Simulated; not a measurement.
# N_O in Al2O3 (R-3c), charge +1

Aim: the structure, spin and electronic states of N_O in Al2O3 (R-3c) with charge +1. The model is a cell of 80 host atoms with 1 O taken out and 1 N put in.

Method: plane-wave PAW DFT, PBEsol; relaxation and single points of a defect supercell at fixed charge in a uniform background.

**1. Set-up**

The cell holds 80 atoms: 32 Al, 47 O and 1 N. Its edges and angles: a = 10.278 Å, b = 10.278 Å, c = 10.278 Å, α = 55.3°, β = 55.3°, γ = 55.3°. It derives from Al2O3 (space group R-3c). Nearest the centre at fractional (0.625, 0.278, 0.472): N49 at 0.00 Å, Al2 at 1.86 Å, Al41 at 1.86 Å, Al53 at 1.97 Å, Al54 at 1.97 Å, O16 at 2.53 Å, O80 at 2.53 Å, O58 at 2.62 Å. The cell carries charge +1.

Screening for the image-charge correction: ε∞ = (3.29, 3.29, 3.26), ε0 = (9.66, 9.66, 11.75), from a response run on this crystal (DFPT, PBEsol) at that run's own cell.

The cell's shortest repeat is 9.5 Å.

**2. Relaxation, PBEsol**

Random displacements of about 0.05 Å break the site symmetry at the start, so that the relaxation can reach a distorted minimum if there is one. Forces are taken at one point at (¼, ¼, ¼). The cell holds 1 electron fewer than the neutral one, with a uniform background that keeps it neutral on the whole.

Contents of qp1.relax/input.yaml:

```yaml
crystal:
  lattice:
    - [4.77330533, 2.75586912, 8.67524507]
    - [-4.77330533, 2.75586912, 8.67524507]
    - [0.0, -5.51173823, 8.67524507]
  atoms:
    - { symbol: Al, position: [0.3239766, 0.3239766, 0.3239766] }
    - { symbol: Al, position: [0.4260234, 0.4260234, 0.4260234] }
    - { symbol: Al, position: [0.0739766, 0.0739766, 0.0739766] }
    - { symbol: Al, position: [0.1760234, 0.1760234, 0.1760234] }
    - { symbol: O, position: [0.22208415, 0.02791585, 0.375] }
    - { symbol: O, position: [0.47208415, 0.125, 0.27791585] }
    - { symbol: O, position: [0.02791585, 0.375, 0.22208415] }
    - { symbol: O, position: [0.375, 0.22208415, 0.02791585] }
    - { symbol: O, position: [0.125, 0.27791585, 0.47208415] }
    - { symbol: O, position: [0.27791585, 0.47208415, 0.125] }
    - { symbol: Al, position: [0.3239766, 0.3239766, 0.8239766] }
    - { symbol: Al, position: [0.4260234, 0.4260234, 0.9260234] }
    - { symbol: Al, position: [0.0739766, 0.0739766, 0.5739766] }
    - { symbol: Al, position: [0.1760234, 0.1760234, 0.6760234] }
    - { symbol: O, position: [0.22208415, 0.02791585, 0.875] }
    - { symbol: O, position: [0.47208415, 0.125, 0.77791585] }
    - { symbol: O, position: [0.02791585, 0.375, 0.72208415] }
    - { symbol: O, position: [0.375, 0.22208415, 0.52791585] }
    - { symbol: O, position: [0.125, 0.27791585, 0.97208415] }
    - { symbol: O, position: [0.27791585, 0.47208415, 0.625] }
    - { symbol: Al, position: [0.3239766, 0.8239766, 0.3239766] }
    - { symbol: Al, position: [0.4260234, 0.9260234, 0.4260234] }
    - { symbol: Al, position: [0.0739766, 0.5739766, 0.0739766] }
    - { symbol: Al, position: [0.1760234, 0.6760234, 0.1760234] }
    - { symbol: O, position: [0.22208415, 0.52791585, 0.375] }
    - { symbol: O, position: [0.47208415, 0.625, 0.27791585] }
    - { symbol: O, position: [0.02791585, 0.875, 0.22208415] }
    - { symbol: O, position: [0.375, 0.72208415, 0.02791585] }
    - { symbol: O, position: [0.125, 0.77791585, 0.47208415] }
    - { symbol: O, position: [0.27791585, 0.97208415, 0.125] }
    - { symbol: Al, position: [0.3239766, 0.8239766, 0.8239766] }
    - { symbol: Al, position: [0.4260234, 0.9260234, 0.9260234] }
    - { symbol: Al, position: [0.0739766, 0.5739766, 0.5739766] }
    - { symbol: Al, position: [0.1760234, 0.6760234, 0.6760234] }
    - { symbol: O, position: [0.22208415, 0.52791585, 0.875] }
    - { symbol: O, position: [0.47208415, 0.625, 0.77791585] }
    - { symbol: O, position: [0.02791585, 0.875, 0.72208415] }
    - { symbol: O, position: [0.375, 0.72208415, 0.52791585] }
    - { symbol: O, position: [0.125, 0.77791585, 0.97208415] }
    - { symbol: O, position: [0.27791585, 0.97208415, 0.625] }
    - { symbol: Al, position: [0.8239766, 0.3239766, 0.3239766] }
    - { symbol: Al, position: [0.9260234, 0.4260234, 0.4260234] }
    - { symbol: Al, position: [0.5739766, 0.0739766, 0.0739766] }
    - { symbol: Al, position: [0.6760234, 0.1760234, 0.1760234] }
    - { symbol: O, position: [0.72208415, 0.02791585, 0.375] }
    - { symbol: O, position: [0.97208415, 0.125, 0.27791585] }
    - { symbol: O, position: [0.52791585, 0.375, 0.22208415] }
    - { symbol: O, position: [0.875, 0.22208415, 0.02791585] }
    - { symbol: "N", position: [0.625, 0.27791585, 0.47208415] }
    - { symbol: O, position: [0.77791585, 0.47208415, 0.125] }
    - { symbol: Al, position: [0.8239766, 0.3239766, 0.8239766] }
    - { symbol: Al, position: [0.9260234, 0.4260234, 0.9260234] }
    - { symbol: Al, position: [0.5739766, 0.0739766, 0.5739766] }
    - { symbol: Al, position: [0.6760234, 0.1760234, 0.6760234] }
    - { symbol: O, position: [0.72208415, 0.02791585, 0.875] }
    - { symbol: O, position: [0.97208415, 0.125, 0.77791585] }
    - { symbol: O, position: [0.52791585, 0.375, 0.72208415] }
    - { symbol: O, position: [0.875, 0.22208415, 0.52791585] }
    - { symbol: O, position: [0.625, 0.27791585, 0.97208415] }
    - { symbol: O, position: [0.77791585, 0.47208415, 0.625] }
    - { symbol: Al, position: [0.8239766, 0.8239766, 0.3239766] }
    - { symbol: Al, position: [0.9260234, 0.9260234, 0.4260234] }
    - { symbol: Al, position: [0.5739766, 0.5739766, 0.0739766] }
    - { symbol: Al, position: [0.6760234, 0.6760234, 0.1760234] }
    - { symbol: O, position: [0.72208415, 0.52791585, 0.375] }
    - { symbol: O, position: [0.97208415, 0.625, 0.27791585] }
    - { symbol: O, position: [0.52791585, 0.875, 0.22208415] }
    - { symbol: O, position: [0.875, 0.72208415, 0.02791585] }
    - { symbol: O, position: [0.625, 0.77791585, 0.47208415] }
    - { symbol: O, position: [0.77791585, 0.97208415, 0.125] }
    - { symbol: Al, position: [0.8239766, 0.8239766, 0.8239766] }
    - { symbol: Al, position: [0.9260234, 0.9260234, 0.9260234] }
    - { symbol: Al, position: [0.5739766, 0.5739766, 0.5739766] }
    - { symbol: Al, position: [0.6760234, 0.6760234, 0.6760234] }
    - { symbol: O, position: [0.72208415, 0.52791585, 0.875] }
    - { symbol: O, position: [0.97208415, 0.625, 0.77791585] }
    - { symbol: O, position: [0.52791585, 0.875, 0.72208415] }
    - { symbol: O, position: [0.875, 0.72208415, 0.52791585] }
    - { symbol: O, position: [0.625, 0.77791585, 0.97208415] }
    - { symbol: O, position: [0.77791585, 0.97208415, 0.625] }
  host:
    repeats: [2, 2, 2]
    atoms:
      - { symbol: Al, position: [0.6479532, 0.6479532, 0.6479532] }
      - { symbol: Al, position: [0.8520468, 0.8520468, 0.8520468] }
      # ... 8 more atoms of the perfect host
total_charge: 1
basis:
  ecutwfc: 420
  xc_grid: 2
hamiltonian:
  xc: pbesol
  pseudopotentials: { kind: paw, paw: { folder: soft_1 }, xc_functional: pbe }
kpoints:
  mp_grid: { grid: [1, 1, 1], shift: [0.25, 0.25, 0.25] }
scf:
  occupations: { method: fixed }
  max_iter: 100
output:
  forces: true
  charged_corrections:
    epsilon: [3.29, 3.29, 3.26]
    static_epsilon: [9.66, 9.66, 11.75]
    defect_position: [0.625, 0.277916, 0.472084]
relax:
  f_tol: 0.02
  max_steps: 80
  random_displacement: { amplitude: 0.05, seed: 6538 }
checkpoint:
  write: "../qp1.relax.run"
  compress: false
  write_wavefunctions: true
  write_every: 100000
```

Command:

```console
$ dft run input.yaml --threads 4 --pin off --max-ram 7536MiB --backend cpu --events-out ev --progress --plain --runs-dir out
```

Numbers of over 12 decimals in the logs are rounded to 6 here.

Output:

```text
[... repeated set-up lines and file paths are left out, and long positions are rounded to six places ...]
Engine: dft, x86_64-unknown-linux-gnu
Pseudopotentials: kind: paw
Pseudopotential: Al, paw, valence charge 3, recommended cutoff 420 eV (normal), soft_1/Al.paw
Pseudopotential: O, paw, valence charge 6, recommended cutoff 420 eV (normal), soft_1/O.paw
Pseudopotential: N, paw, valence charge 5, recommended cutoff 420 eV (normal), soft_1/N.paw
Functional definition: PBEsol
  exchange = pbesol_x
  correlation = pbesol_c
Crystal: 80 atoms, lattice volume = 684.717 Å³
Basis set: ecut = 420 eV, 13355 PW (Γ), exchange–correlation on 144×144×144 points (8 copies of the dense FFT grid, shifted against one another)
Bands: 271, of which v1, the nominal top of the filled ones, is band 191 counted from 1 (190 counted from 0)
Symmetry: 1 space group operations
k-points: 1
Non-local potential: Al, projectors of the file, l = 0: 2, l = 1: 2, l = 2: 1
Non-local potential: O, projectors of the file, l = 0: 2, l = 1: 2, l = 2: 1
Non-local potential: N, projectors of the file, l = 0: 2, l = 1: 2, l = 2: 1
PAW form: soft (Blöchl's): semilocal exchange-correlation on the pseudo side does not see the compensation charge
PAW frozen core: Al, regenerated for the run's functional, and the local potential with it (the file was generated under x = pbe(κ = 0.804, μ = 0.219515), c = pbe(β = 0.066725))
PAW frozen core: O, regenerated for the run's functional, and the local potential with it (the file was generated under x = pbe(κ = 0.804, μ = 0.219515), c = pbe(β = 0.066725))
PAW frozen core: N, regenerated for the run's functional, and the local potential with it (the file was generated under x = pbe(κ = 0.804, μ = 0.219515), c = pbe(β = 0.066725))
PAW one-centre angular grid: Al, 110 points (default); XC on 64 Gauss nodes
PAW one-centre angular grid: O, 110 points (default); XC on 64 Gauss nodes
PAW one-centre angular grid: N, 110 points (default); XC on 64 Gauss nodes
Initial density: superposition of atomic densities (chi_scale 0.1, normalization cell, long waves kept (reshape's long-wave potential 0.16 eV rms))
Initial wavefunctions: pseudopotential atomic-orbital guess
Functional: x = pbesol(κ = 0.804, μ = 0.123457), c = pbesol(β = 0.046)
SCF iter   1: F=—  HF=-43680.150175 eV  |F-HF|=—  |Δ(HF+E_count)|=         —  Δρ=1.23e-1  dr2=1.07e2  ethr=3.10e-3  ⟨swp⟩=4.0  Hψ=811  notcnv=0  defer=78
preconditioner: auto → Resta (q_TF=auto, 2.475 Å⁻¹)  ε∞=3.3  [insulator: Δε(μ)=0.026 eV  Ē_g=18.231 eV  n_scr=174 (ndim 8)  ℏωp=27.7 eV  f_vac=0.000  ε∞_Penn≈3.3]
SCF iter   2: F=—  HF=-43654.828816 eV  |F-HF|=—  |Δ(HF+E_count)|=    2.53e1  Δρ=5.43e-2  dr2=1.73e1  ethr=3.10e-3  ⟨swp⟩=4.0  Hψ=480  notcnv=0  defer=78
SCF iter   3: F=—  HF=-43652.622455 eV  |F-HF|=—  |Δ(HF+E_count)|=    2.21e0  Δρ=3.90e-2  dr2=1.28e1  ethr=3.10e-3  ⟨swp⟩=2.0  Hψ=425  notcnv=0  defer=78
SCF iter   4: F=—  HF=-43651.572958 eV  |F-HF|=—  |Δ(HF+E_count)|=    1.05e0  Δρ=2.50e-2  dr2=4.56e0  ethr=3.10e-3  ⟨swp⟩=3.0  Hψ=426  notcnv=0  defer=78
SCF iter   5: F=—  HF=-43651.092669 eV  |F-HF|=—  |Δ(HF+E_count)|=   4.80e-1  Δρ=2.33e-2  dr2=2.11e0  ethr=1.19e-3  ⟨swp⟩=2.0  Hψ=282  notcnv=0  defer=78
SCF iter   6: F=—  HF=-43650.996729 eV  |F-HF|=—  |Δ(HF+E_count)|=   9.59e-2  Δρ=1.23e-2  dr2=9.22e-1  ethr=5.53e-4  ⟨swp⟩=2.0  Hψ=197  notcnv=0  defer=78
SCF iter   7: F=—  HF=-43651.024602 eV  |F-HF|=—  |Δ(HF+E_count)|=   2.79e-2  Δρ=1.64e-2  dr2=1.19e0  ethr=2.41e-4  ⟨swp⟩=2.0  Hψ=198  notcnv=0  defer=78
SCF iter   8: F=—  HF=-43650.976816 eV  |F-HF|=—  |Δ(HF+E_count)|=   4.78e-2  Δρ=1.42e-2  dr2=8.94e-1  ethr=2.41e-4  ⟨swp⟩=1.0  Hψ=196  notcnv=0  defer=77
SCF iter   9: F=—  HF=-43650.958528 eV  |F-HF|=—  |Δ(HF+E_count)|=   1.83e-2  Δρ=1.21e-2  dr2=6.47e-1  ethr=2.34e-4  ⟨swp⟩=2.0  Hψ=280  notcnv=0  defer=77
SCF iter  10: F=—  HF=-43650.948970 eV  |F-HF|=—  |Δ(HF+E_count)|=   9.56e-3  Δρ=7.47e-3  dr2=2.16e-1  ethr=1.69e-4  ⟨swp⟩=1.0  Hψ=196  notcnv=0  defer=75
SCF iter  11: F=—  HF=-43650.945912 eV  |F-HF|=—  |Δ(HF+E_count)|=   3.06e-3  Δρ=7.49e-3  dr2=2.69e-1  ethr=5.66e-5  ⟨swp⟩=1.0  Hψ=196  notcnv=0  defer=77
SCF iter  12: F=—  HF=-43650.944172 eV  |F-HF|=—  |Δ(HF+E_count)|=   1.74e-3  Δρ=7.42e-3  dr2=2.49e-1  ethr=5.66e-5  ⟨swp⟩=2.0  Hψ=197  notcnv=0  defer=76
SCF iter  13: F=—  HF=-43650.940816 eV  |F-HF|=—  |Δ(HF+E_count)|=   3.36e-3  Δρ=3.14e-3  dr2=4.65e-2  ethr=5.66e-5  ⟨swp⟩=1.0  Hψ=196  notcnv=0  defer=75
SCF iter  14: F=—  HF=-43650.941926 eV  |F-HF|=—  |Δ(HF+E_count)|=   1.11e-3  Δρ=5.77e-3  dr2=1.71e-1  ethr=1.22e-5  ⟨swp⟩=2.0  Hψ=197  notcnv=0  defer=77  recentre
SCF iter  15: F=—  HF=-43650.940301 eV  |F-HF|=—  |Δ(HF+E_count)|=   1.63e-3  Δρ=1.17e-3  dr2=6.89e-3  ethr=1.22e-5  ⟨swp⟩=1.0  Hψ=196  notcnv=0  defer=76
SCF iter  16: F=—  HF=-43650.940712 eV  |F-HF|=—  |Δ(HF+E_count)|=   4.11e-4  Δρ=5.88e-4  dr2=1.71e-3  ethr=1.80e-6  ⟨swp⟩=1.0  Hψ=271  notcnv=0  defer=76
SCF iter  17: F=—  HF=-43650.940686 eV  |F-HF|=—  |Δ(HF+E_count)|=   2.64e-5  Δρ=7.17e-5  dr2=1.85e-5  ethr=4.48e-7  ⟨swp⟩=1.0  Hψ=196  notcnv=0  defer=76
SCF iter  18: F=-43650.940682 eV  HF=-43650.940685 eV  |F-HF|=3.31e-6  |Δ(HF+E_count)|=   8.21e-7  Δρ=2.87e-5  dr2=4.36e-6  ethr=2.62e-9  ⟨swp⟩=3.0  Hψ=610  notcnv=0
[...]
relax step  10: F+E_penalty+E_count = -43653.19196009 eV  Δ(F+E_penalty+E_count) = -4.512e-3 eV  max|allowed force component| = 1.138e-1 eV/Å  Δτ_max = 0.0438 Å  (9 SCF iters, accepted)
relax step  11: F+E_penalty+E_count = -43653.20188062 eV  Δ(F+E_penalty+E_count) = -9.921e-3 eV  max|allowed force component| = 1.896e-1 eV/Å  Δτ_max = 0.0405 Å  (7 SCF iters, dr2 threshold 4.86e-6 eV, accepted)
relax step  12: F+E_penalty+E_count = -43653.23905216 eV  Δ(F+E_penalty+E_count) = -3.717e-2 eV  max|allowed force component| = 3.704e-1 eV/Å  Δτ_max = 0.0772 Å  (6 SCF iters, dr2 threshold 3.60e-5 eV, accepted)
relax step  13: F+E_penalty+E_count = -43653.38023641 eV  Δ(F+E_penalty+E_count) = -1.412e-1 eV  max|allowed force component| = 6.567e-1 eV/Å  Δτ_max = 0.1369 Å  (6 SCF iters, dr2 threshold 1.00e-4 eV, accepted)
relax step  14: F+E_penalty+E_count = -43653.52162460 eV  Δ(F+E_penalty+E_count) = -1.414e-1 eV  max|allowed force component| = 5.523e-1 eV/Å  Δτ_max = 0.0868 Å  (5 SCF iters, dr2 threshold 1.00e-4 eV, accepted)
relax step  15: F+E_penalty+E_count = -43653.38084595 eV  Δ(F+E_penalty+E_count) = +1.408e-1 eV  max|allowed force component| = 2.376e0 eV/Å  Δτ_max = 0.1948 Å  (6 SCF iters, dr2 threshold 1.00e-4 eV, rejected (line search))
relax step  16: F+E_penalty+E_count = -43653.50621923 eV  Δ(F+E_penalty+E_count) = +1.541e-2 eV  max|allowed force component| = 6.517e-1 eV/Å  Δτ_max = 0.0974 Å  (8 SCF iters, rejected (line search))
relax step  17: F+E_penalty+E_count = -43653.58993076 eV  Δ(F+E_penalty+E_count) = -6.831e-2 eV  max|allowed force component| = 3.208e-1 eV/Å  Δτ_max = 0.0474 Å  (8 SCF iters, accepted)
relax step  18: F+E_penalty+E_count = -43653.59489085 eV  Δ(F+E_penalty+E_count) = -4.960e-3 eV  max|allowed force component| = 2.148e-1 eV/Å  Δτ_max = 0.0695 Å  (5 SCF iters, dr2 threshold 3.47e-5 eV, accepted)
relax step  19: F+E_penalty+E_count = -43653.60781462 eV  Δ(F+E_penalty+E_count) = -1.292e-2 eV  max|allowed force component| = 4.310e-2 eV/Å  Δτ_max = 0.0281 Å  (5 SCF iters, dr2 threshold 1.56e-5 eV, accepted)
[...]
relax step  20: F+E_penalty+E_count = -43653.60858944 eV  Δ(F+E_penalty+E_count) = -7.748e-4 eV  max|allowed force component| = 1.049e-2 eV/Å  Δτ_max = 0.0036 Å  (6 SCF iters, accepted)
NSCF: frozen V_eff on 1 k-points
the band table was solved once a step of the walk had ended and its energy, with any forces and stress, was formed, with the checks that follow a solve (1399 applications of the Hamiltonian). They found nothing against the state; [...]
SCF converged after 6 iterations
Free energy (F): -43653.608589 eV
Harris-Foulkes:  -43653.608589 eV  (|F-HF|=3.88e-9)
Internal energy: -43653.608589 eV  (E = F + TS)
E sigma→0 (E₀):  -43653.608589 eV
Fermi energy:    8.006484 eV
--- Per-component energies (eV) ---
  E_band       = 451.458226
  E_kinetic    = 9035.064983
  E_local      = -15632.776075  (includes V_loc(G=0)·N_el)
  E_nonlocal   = 2808.791159
  E_hartree    = 5912.416118
  E_xc         = -4657.462623
  E_vxc        = -5384.561232  (∫ρ·V_xc dr)
  E_paw        = -22142.956685  (= ΣΔE_a)
  E_vpaw       = -2199.930889  (= ΣTr[D̂ρ^β])
  E_aug_tail   = 0.037953  (compensation charges beyond the density's cutoff)
  E_ewald      = -18979.022500
  E_core_change = 2.299081  (= ΣΔE_core)
  E_smearing   = -0.000000  (= −TS)
  E_closure    = -0.000000  (closes the sum)
  E_deformation_potential = 18.574425  (in the stress; not in F)
  Σ components = -43653.608589   (vs F -43653.608589, Δ=0.00e0)
--- Forces (eV/Å), atoms counted from 1 ---
  atom   1  Al     0.00005789    -0.00167943     0.00251608
  atom   2  Al     0.00123194     0.00078860    -0.00271012
  [... 13 atoms left out ...]
  atom  16  O      0.00204171    -0.00605725    -0.00157593
  [... 1 atom left out ...]
  atom  18  O      0.00034135    -0.00008173     0.00000110
  [... 22 atoms left out ...]
  atom  41  Al     0.00317017     0.01048922     0.00352662
  [... 3 atoms left out ...]
  atom  45  O     -0.00307545    -0.00007135     0.00254686
  [... 3 atoms left out ...]
  atom  49  N     -0.00489431     0.00132652    -0.00586593
  [... 3 atoms left out ...]
  atom  53  Al    -0.00296114    -0.00435948     0.00204905
  atom  54  Al    -0.00409119    -0.00246418    -0.00238704
  [... 3 atoms left out ...]
  atom  58  O      0.00062712     0.00002057    -0.00078614
  [... 21 atoms left out ...]
  atom  80  O     -0.00024702     0.00112107     0.00043904
  max |Σ_I F_I| component: 4.33e-5 eV/Å
--- Charged-cell corrections in eV (Makov–Payne, q = +1.000 e, ε = [9.660, 9.660, 11.750]) ---
  F (periodic)     = -43653.608589  (uncorrected; the corrections below are reported, never added to it)
  E_corr1          = +0.228800  (monopole, q²α_M/2ε̄L, of the cell on which ε is isotropic)
  F Makov-Payne    = -43653.379790  (F + E_corr1; no measured alignment; for a localised charge, not one spread in a band: unchecked)
  no potential alignment in this run, which stands beside a crystal: run the host's input off dft write-host-input, and read the two finished runs by dft place-levels (neither reads a slab, a wire or a sheet, whose cell leaves a vacuum)
--- Band table (eV) ---
  k-point 0: bands = ["-11.7610", "-11.3304", "-10.9264", "-10.6043", [... 263 left out ...] "20.4502", "20.4935", "20.5387", "20.6096"]
--- Relaxed structure (20 steps of the walk, 18 accepted, 0 SCFs on fresh bases) ---
  F+E_penalty+E_count = -43653.60858944 eV   max|allowed force component| = 1.049e-2 eV/Å
  atoms:
    - { symbol: Al, position: [0.322921, 0.322713, 0.330499] }
    - { symbol: Al, position: [0.415844, 0.435975, 0.426730] }
    [... 13 atoms left out ...]
    - { symbol: O, position: [0.470725, 0.114967, 0.785807] }
    [... 1 atom left out ...]
    - { symbol: O, position: [0.372040, 0.222337, 0.532041] }
    [... 22 atoms left out ...]
    - { symbol: Al, position: [0.827154, 0.330972, 0.323486] }
    [... 3 atoms left out ...]
    - { symbol: O, position: [0.716631, 0.035636, 0.381735] }
    [... 3 atoms left out ...]
    - { symbol: N, position: [0.606982, 0.307458, 0.494647] }
    [... 3 atoms left out ...]
    - { symbol: Al, position: [0.564218, 0.071425, 0.586316] }
    - { symbol: Al, position: [0.700613, 0.150220, 0.675682] }
    [... 3 atoms left out ...]
    - { symbol: O, position: [0.883482, 0.219073, 0.526829] }
    [... 21 atoms left out ...]
    - { symbol: O, position: [0.779367, 0.965031, 0.629183] }
```

Run time: 2.1 min. Hardware: 4 threads of Intel Xeon Platinum 8223CL at 3.00GHz (Skylake/Cascade Lake), shared host; peak memory 1.4 GiB.

The steps of the relaxation:

| step | energy less that of the first step (eV) | largest force component (eV/Å) |
| --- | --- | --- |
| 1 | 0.0000 | 1.5484 |
| 2 | -1.3391 | 1.2864 |
| 3 | -2.1280 | 0.5581 |
| 4 | -2.2013 | 0.3286 |
| 5 | -2.2302 | 0.3086 |
| 6 | -2.2410 | 0.0877 |
| 7 | -2.2446 | 0.0675 |
| 8 | -2.2456 | 0.0498 |
| 9 | -2.2468 | 0.0305 |
| 10 | -2.2513 | 0.1138 |
| 11 | -2.2612 | 0.1896 |
| 12 | -2.2984 | 0.3704 |
| 13 | -2.4396 | 0.6567 |
| 14 | -2.5809 | 0.5523 |
| 15 | -2.4402 | 2.3756 |
| 16 | -2.5655 | 0.6517 |
| 17 | -2.6492 | 0.3208 |
| 18 | -2.6542 | 0.2148 |
| 19 | -2.6671 | 0.0431 |
| 20 | -2.6679 | 0.0105 |

Relaxation steps 15, 16 were tried and not accepted.

The atoms that moved most (Å, from the sites as typed, ahead of the random displacement, the mean shift of all atoms taken out):

```
atom      dx      dy      dz  length
 O57   0.122   0.477  -0.582   0.762
 N49  -0.225  -0.090   0.294   0.381
Al54   0.243   0.001  -0.015   0.243
Al12  -0.060  -0.112   0.098   0.161
 O65   0.010   0.112   0.077   0.136
  O8   0.015   0.113  -0.003   0.114
Al73  -0.003   0.108  -0.016   0.109
Al53  -0.032  -0.100  -0.001   0.105
```

The largest force component ends at 0.0105 eV/Å, within the tolerance of 0.02 eV/Å. The energy fell by 2.67 eV, counted from the randomly displaced start.

Neighbours of N49 at the end:

```csv
atom,distance (Å)
O57,1.633
Al2,1.911
Al54,1.962
Al41,1.971
Al53,2.260
O16,2.546
O58,2.608
O65,2.631
```

[end of part 1 of 2]

[Logs are printed without paths, hosts, clocks, repeated set-up lines and the standing remarks that a program may print on its own settings, such as how far it seeks lower states.]

[Hosts, paths, dates, database ids (printed as entryN), source tags and the programs' standing remarks are cut or masked in the printed files.]

[A defect's name tells the site on which it was built; relaxed atoms can leave that site.]

[For some hosts the program warned that the k-mesh of the response run may be too coarse for force constants and the static dielectric constant; such warnings are not shown here.]
